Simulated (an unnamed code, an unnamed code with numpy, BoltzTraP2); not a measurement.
# Bi2Te3 (Tellurobismuthite): hole mobility, acoustic against temperature, fitted and tested on a withheld row

System: Bi2Te3 (Tellurobismuthite), 2 Bi and 3 Te in the cell, space group R-3m. Cell as run: a = 10.476, b = 10.476, c = 10.476 Å, angles 24.2, 24.2, 24.2°, 5 atoms. From the study “What limits the mobility in Bi2Te3 (Tellurobismuthite)”.

Method: DFT PBE, scalar-relativistic, plane waves, PAW (unnamed code). Settings shared by all rows: cutoff 420 eV. The relaxation-time mobilities include in-scattering, computed again from the inputs after a first pass without it. Two models stand side by side: the polaron model dresses the carrier and counts polar modes alone, while the relaxation-time model keeps the bare mass and adds acoustic and impurity scattering, so their mobilities need not agree. Hellwarth's formula also reads low where kT is well under the phonon energy, by about 3kT/2ħω. These are closed-form models on parabolic, isotropic bands, good for trends.

Models at n = N_ionised = 1e16 cm^-3; no intervalley or optical deformation scattering.

Computed values, one withheld:

```csv
temperature (K),"hole mobility, acoustic (cm²/Vs)"
100,648000
150,355000
200,231000
300,126000
400,82000
500,?
700,35400
```

Choose a law, fit it, and give the withheld hole mobility, acoustic (temperature = 500 K).

**Law.** Phonon-limited mobilities often follow a power of the temperature over a limited range, a straight line of ln μ against ln T. Only rows from 200 K up are used. In symbols, ln μ = c0 + c1 ln T, with hole mobility, acoustic in cm²/Vs.

**Fit.** Least squares on 4 rows: the means are 5.88617 for ln T and 11.4708 for ln μ; the sums about the means are Sxx = 0.832076 and Sxy = -1.24573. So c1 = Sxy/Sxx = -1.4971 and c0 = 11.4708 − c1 × 5.88617 = 20.283.

```csv
temperature (K),ln T,ln μ,computed,fit,computed − fit
200,5.2983,12.3502,231000,231171.5,-171.5
300,5.7038,11.7440,126000,125975.3,24.7
400,5.9915,11.3145,82000,81889.4,110.6
700,6.5511,10.4745,35400,35431.2,-31.2
```

The exponent is c1 = -1.5, so μ goes as T^-1.5 over this range. This recovers the T^(−3/2) law that the deformation-potential formula has built in.

**Prediction.** At temperature = 500 K, ln T = 6.2146, the fit gives ln μ = 10.9791, so the law predicts 58637.1 cm²/Vs. The computed value is 58700 cm²/Vs, 62.9 above the prediction (0.1 % of it). The row lies between fitted rows, so this is an interpolation.

Wall times in the study that this comes from, which may hold more runs than are used here (PBE, Bi2Te3, 5 atoms), all on 4 threads of Arm Neoverse V2, shared host:

| program | run | k-mesh | cutoff | dense mesh | runs | wall time |
| --- | --- | --- | --- | --- | --- | --- |
| unnamed code | SCF | 6×6×6 | 420 eV | – | 1 | 3.1 s |
| unnamed code | relaxation of atoms | 9×9×9 | 420 eV | – | 1 | 31 s |
| unnamed code | SCF, dense-mesh levels and bands, from a saved state | 9×9×9 | 420 eV | 12×12×12 | 1 | 25 s |
| unnamed code | SCF and states at listed k-points, from a saved state | 9×9×9 | 420 eV | – | 3 | 11 to 29 s each |
| BoltzTraP2 | BoltzTraP2 interpolation and integration | – | – | 12×12×12 | 1 | 4.4 s |
| unnamed code | relaxation of atoms and states at listed k-points | 9×9×9 | 420 eV | – | 6 | 35 to 82 s each |
| unnamed code | DFPT phonons | 9×9×9 | 420 eV | – | 1 | 17 min |

[Launcher and loader lines and one remark on files are left out of these logs.]

[Logs are printed without paths, hosts, clocks, repeated set-up lines and the standing remarks that a program may print on its own settings, such as how far it seeks lower states.]

[Hosts, paths, dates, database ids (printed as entryN), source tags and the programs' standing remarks are cut or masked in the printed files.]
